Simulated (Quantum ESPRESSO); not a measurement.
**KCrO2: spin-resolved density of states**

Where do the states of the two spins of KCrO2 lie?

Method: PBEsol; plane waves with GBRV 1.5 PBE potentials, no spin-orbit coupling, in Quantum ESPRESSO 7.5.

## Step 1: The starting structure

The structure is trigonal, space group R-3m (No. 166). Conventional cell: a = 3.044 Å, b = 3.044 Å, c = 17.892 Å, α = 90.00°, β = 90.00°, γ = 120.00°. Nearest to K lie 6 O at 2.63 Å. Nearest to Cr lie 6 O at 2.04 Å. O has 3 Cr at 2.04 Å and 3 K at 2.63 Å nearest. Farther neighbours and most contacts between anions are not listed.

The cell comes from the Crystallography Open Database.

## Step 2: The magnetic state

This state came out lowest in a comparison of starts that is told elsewhere.

pw.in reads:

```
&CONTROL
  calculation = 'scf'
  prefix = 'pwscf'
  outdir = './tmp'
  pseudo_dir = './pseudo'
  disk_io = 'low'
  tprnfor = .true.
  tstress = .true.
/
&SYSTEM
  ibrav = 0
  celldm(1) = 8
  nat = 8
  ntyp = 4
  ecutwfc = 40
  ecutrho = 280
  nbnd = 51
  input_dft = 'pbesol'
  occupations = 'smearing'
  smearing = 'fd'
  degauss = 0.00999582
  nspin = 2
  starting_magnetization(1) = 0
  starting_magnetization(2) = 0.2143
  starting_magnetization(3) = -0.2143
  starting_magnetization(4) = 0
/
&ELECTRONS
  conv_thr = 1.6d-08
  electron_maxstep = 150
  mixing_beta = 0.3
/
ATOMIC_SPECIES
K      39.0983 k_pbe_v1.4.uspp.F.UPF
Cr1    51.9961 cr_pbe_v1.5.uspp.F.UPF
Cr2    51.9961 cr_pbe_v1.5.uspp.F.UPF
O      15.9990 o_pbe_v1.2.uspp.F.UPF
CELL_PARAMETERS alat
   0.3595499221808    0.2075862443605    1.4088065736341
  -0.3595499221808    0.2075862443605    1.4088065736341
   0.0000000000000   -0.8303449774419    2.8176131472682
ATOMIC_POSITIONS crystal
K       0.0000000000    0.0000000000    0.0000000000
K       0.0000000000    0.0000000000    0.5000000000
Cr1     0.5000000000    0.5000000000    0.2500000000
Cr2     0.5000000000    0.5000000000    0.7500000000
O       0.2241000000    0.2241000000    0.1120500000
O       0.2241000000    0.2241000000    0.6120500000
O       0.7759000000    0.7759000000    0.3879500000
O       0.7759000000    0.7759000000    0.8879500000
K_POINTS automatic
8 8 4 0 0 0
```

On the command line:

```sh
$ OMP_NUM_THREADS=1 mpirun -n 4 pw.x -nk 4 -in pw.in > pw.out
```

The program printed:

```text
Program PWSCF v.7.5 starts

     IMPORTANT: XC functional enforced from input :
     Exchange-correlation= PBESOL
                           (   1   4  10   8   0   0   0)
     Any further DFT definition will be discarded
     Please, verify this is what you really want

     Message from routine setup:
     using ibrav=0 with symmetry is DISCOURAGED, use correct ibrav instead

     K-points division:     npool     =       4
     Subspace diagonalization in iterative solution of the eigenvalue problem:

     bravais-lattice index     =            0
     lattice parameter (alat)  =       8.0000  a.u.
     unit-cell volume          =     646.0414 (a.u.)^3
     number of atoms/cell      =            8
     number of atomic types    =            4
     number of electrons       =        70.00
     number of Kohn-Sham states=           51
     kinetic-energy cutoff     =      40.0000  Ry
     charge density cutoff     =     280.0000  Ry
     scf convergence threshold =      1.6E-08
     mixing beta               =       0.3000
     number of iterations used =            8  plain     mixing
     Exchange-correlation= PBESOL
                           (   1   4  10   8   0   0   0)

     celldm(1)=   8.000000  celldm(2)=   0.000000  celldm(3)=   0.000000
     celldm(4)=   0.000000  celldm(5)=   0.000000  celldm(6)=   0.000000

     crystal axes: (cart. coord. in units of alat)
               a(1) = (   0.359550   0.207586   1.408807 )
               a(2) = (  -0.359550   0.207586   1.408807 )
               a(3) = (   0.000000  -0.830345   2.817613 )

     reciprocal axes: (cart. coord. in units 2 pi/alat)
               b(1) = (  1.390627  0.802879  0.236607 )
               b(2) = ( -1.390627  0.802879  0.236607 )
               b(3) = (  0.000000 -0.802879  0.118303 )

     PseudoPot. # 1 for K  read from file:
     k_pbe_v1.4.uspp.F.UPF
     Pseudo is Ultrasoft + core correction, Zval =  9.0

     PseudoPot. # 2 for Cr read from file:
     cr_pbe_v1.5.uspp.F.UPF
     Pseudo is Ultrasoft + core correction, Zval = 14.0

     PseudoPot. # 3 for Cr read from file:
     cr_pbe_v1.5.uspp.F.UPF
     Pseudo is Ultrasoft + core correction, Zval = 14.0

     PseudoPot. # 4 for O  read from file:
     o_pbe_v1.2.uspp.F.UPF
     Pseudo is Ultrasoft + core correction, Zval =  6.0

     atomic species   valence    mass     pseudopotential
     K                 9.00    39.09830     K ( 1.00)
     Cr1              14.00    51.99610     Cr( 1.00)
     Cr2              14.00    51.99610     Cr( 1.00)
     O                 6.00    15.99900     O ( 1.00)

     Starting magnetic structure
     atomic species   magnetization
     K               0.000
     Cr1             0.214
     Cr2            -0.214
     O               0.000

      4 Sym. Ops., with inversion, found ( 2 have fractional translation)

   Cartesian axes

     site n.     atom                  positions (alat units)
         1        K      tau(   1) = (   0.0000000   0.0000000   0.0000000  )
         2        K      tau(   2) = (   0.0000000  -0.4151725   1.4088066  )
         3        Cr1    tau(   3) = (   0.0000000   0.0000000   2.1132099  )
         4        Cr2    tau(   4) = (   0.0000000  -0.4151725   3.5220164  )
         5        O      tau(   5) = (  -0.0000000   0.0000000   0.9471407  )
         6        O      tau(   6) = (  -0.0000000  -0.4151725   2.3559472  )
         7        O      tau(   7) = (  -0.0000000   0.0000000   3.2792791  )
         8        O      tau(   8) = (  -0.0000000  -0.4151725   4.6880856  )

     number of k points=    78  Fermi-Dirac smearing, width (Ry)=  0.0100
                       cart. coord. in units 2pi/alat
        k(    1) = (   0.0000000   0.0000000   0.0000000), wk =   0.0039062
        k(    2) = (   0.0000000  -0.2007198   0.0295759), wk =   0.0078125
        k(    3) = (   0.0000000   0.4014396  -0.0591517), wk =   0.0039062
        k(    4) = (  -0.1738284   0.1003599   0.0295759), wk =   0.0156250
        k(    5) = (  -0.1738284  -0.1003599   0.0591517), wk =   0.0156250
        [... 73 further k-points ...]

     Dense  grid:    51179 G-vectors     FFT dimensions: (  64,  64, 128)

     Smooth grid:    22067 G-vectors     FFT dimensions: (  48,  48,  96)

     Check: negative core charge=   -0.000005
     Generating pointlists ...
     new r_m :   0.2561 (alat units)  2.0489 (a.u.) for type    1
     new r_m :   0.1984 (alat units)  1.5871 (a.u.) for type    2
     new r_m :   0.1984 (alat units)  1.5871 (a.u.) for type    3
     new r_m :   0.1984 (alat units)  1.5871 (a.u.) for type    4

     Initial potential from superposition of free atoms

     starting charge      66.9931, renormalised to      70.0000

     negative rho (up, down):  1.409E-03 1.409E-03
     Starting wfcs are   52 randomized atomic wfcs

     Self-consistent Calculation

     iteration #  1     ecut=    40.00 Ry     beta= 0.30
     Davidson diagonalization with overlap
     ethr =  1.00E-02,  avg # of iterations =  8.2

     negative rho (up, down):  1.749E-03 1.749E-03

     total energy              =    -592.98649438 Ry
     estimated scf accuracy    <       2.73390490 Ry

     total magnetization       =    -0.00 Bohr mag/cell
     absolute magnetization    =     5.28 Bohr mag/cell

     iteration #  2     ecut=    40.00 Ry     beta= 0.30
     Davidson diagonalization with overlap
     ethr =  3.91E-03,  avg # of iterations =  2.1

     negative rho (up, down):  1.570E-03 1.570E-03

     total energy              =    -593.42235479 Ry
     estimated scf accuracy    <       0.64925448 Ry

     total magnetization       =    -0.00 Bohr mag/cell
     absolute magnetization    =     5.99 Bohr mag/cell

     [... further iterations left out ...]

     iteration # 11     ecut=    40.00 Ry     beta= 0.30
     Davidson diagonalization with overlap
     ethr =  1.32E-09,  avg # of iterations =  2.0

     negative rho (up, down):  3.842E-03 3.842E-03

     total energy              =    -593.52537278 Ry
     estimated scf accuracy    <       0.00000003 Ry

     total magnetization       =    -0.00 Bohr mag/cell
     absolute magnetization    =     6.04 Bohr mag/cell

     iteration # 12     ecut=    40.00 Ry     beta= 0.30
     Davidson diagonalization with overlap
     ethr =  3.74E-11,  avg # of iterations =  4.0

     negative rho (up, down):  3.841E-03 3.841E-03

     Magnetic moment per site  (integrated on atomic sphere of radius R)
     atom   1 (R=0.256)  charge=  7.4494  magn= -0.0000
     atom   2 (R=0.256)  charge=  7.4494  magn= -0.0000
     atom   3 (R=0.198)  charge= 11.0293  magn=  2.3652
     atom   4 (R=0.198)  charge= 11.0292  magn= -2.3652
     atom   5 (R=0.198)  charge=  5.5520  magn=  0.0024
     atom   6 (R=0.198)  charge=  5.5520  magn= -0.0024
     atom   7 (R=0.198)  charge=  5.5520  magn=  0.0024
     atom   8 (R=0.198)  charge=  5.5520  magn= -0.0024

     End of self-consistent calculation

     Number of k-points >= 100: set verbosity='high' to print the bands.

     the Fermi energy is    11.9415 ev

!    total energy              =    -593.52537311 Ry
     estimated scf accuracy    <       0.00000001 Ry
     smearing contrib. (-TS)   =      -0.00037097 Ry
     internal energy E=F+TS    =    -593.52500215 Ry

     The total energy is F=E-TS. E is the sum of the following terms:
     one-electron contribution =    -285.56035057 Ry
     hartree contribution      =     178.47142253 Ry
     xc contribution           =     -91.47929364 Ry
     ewald contribution        =    -394.95678046 Ry

     total magnetization       =     0.00 Bohr mag/cell
     absolute magnetization    =     6.04 Bohr mag/cell

     convergence has been achieved in  12 iterations

     negative rho (up, down):  3.841E-03 3.841E-03

     Forces acting on atoms (cartesian axes, Ry/au):

     atom    1 type  1   force =    -0.00000000   -0.00000563    0.00000426
     atom    2 type  1   force =     0.00000000    0.00000563   -0.00000426
     atom    3 type  2   force =     0.00000000    0.00000000    0.00000000
     atom    4 type  3   force =     0.00000000    0.00000000    0.00000000
     atom    5 type  4   force =     0.00000000   -0.00329941   -0.00749619
     atom    6 type  4   force =    -0.00000000   -0.00330121   -0.00749758
     atom    7 type  4   force =    -0.00000000    0.00329941    0.00749619
     atom    8 type  4   force =    -0.00000000    0.00330121    0.00749758

     Total force =     0.016382     Total SCF correction =     0.000044

     Computing stress (Cartesian axis) and pressure

     negative rho (up, down):  3.841E-03 3.841E-03
          total   stress  (Ry/bohr**3)                   (kbar)     P=      -37.86
  -0.00015842   0.00000000   0.00000000          -23.30        0.00        0.00
   0.00000000  -0.00030234  -0.00003693            0.00      -44.48       -5.43
   0.00000000  -0.00003693  -0.00031140            0.00       -5.43      -45.81

=------------------------------------------------------------------------------=
   JOB DONE.
=------------------------------------------------------------------------------=
```

Wall time 5.3 min (4 MPI ranks of Arm Neoverse V2, shared host); peak memory 1.3 GiB; 21 min of CPU time.

Spin moment in the atom's sphere by atom:

```csv
atom,spin moment in the atom's sphere (μB)
K1,0.00
K2,0.00
Cr3,2.37
Cr4,-2.37
O5,0.00
O6,0.00
O7,0.00
O8,0.00
```

This step gave:

* smearing term TS: 0.005047 eV
* pressure: -3.786 GPa
* magnetization: 0 μB
* absolute magnetization: 6.039 μB
* final state: antiferromagnetic

(Part 1 of 2 ends here.)

[Logs and program files are shortened in this print: banners, set-up blocks, solver, clock and traceback lines can be left out without a mark of their own.]

[Logs are printed without paths, hosts, clocks, repeated set-up lines and the standing remarks that a program may print on its own settings, such as how far it seeks lower states.]

[Hosts, paths, dates, database ids (printed as entryN), source tags and the programs' standing remarks are cut or masked in the printed files.]

[Where a cell is said to come from a database of computed structures, the database is the Materials Project.]
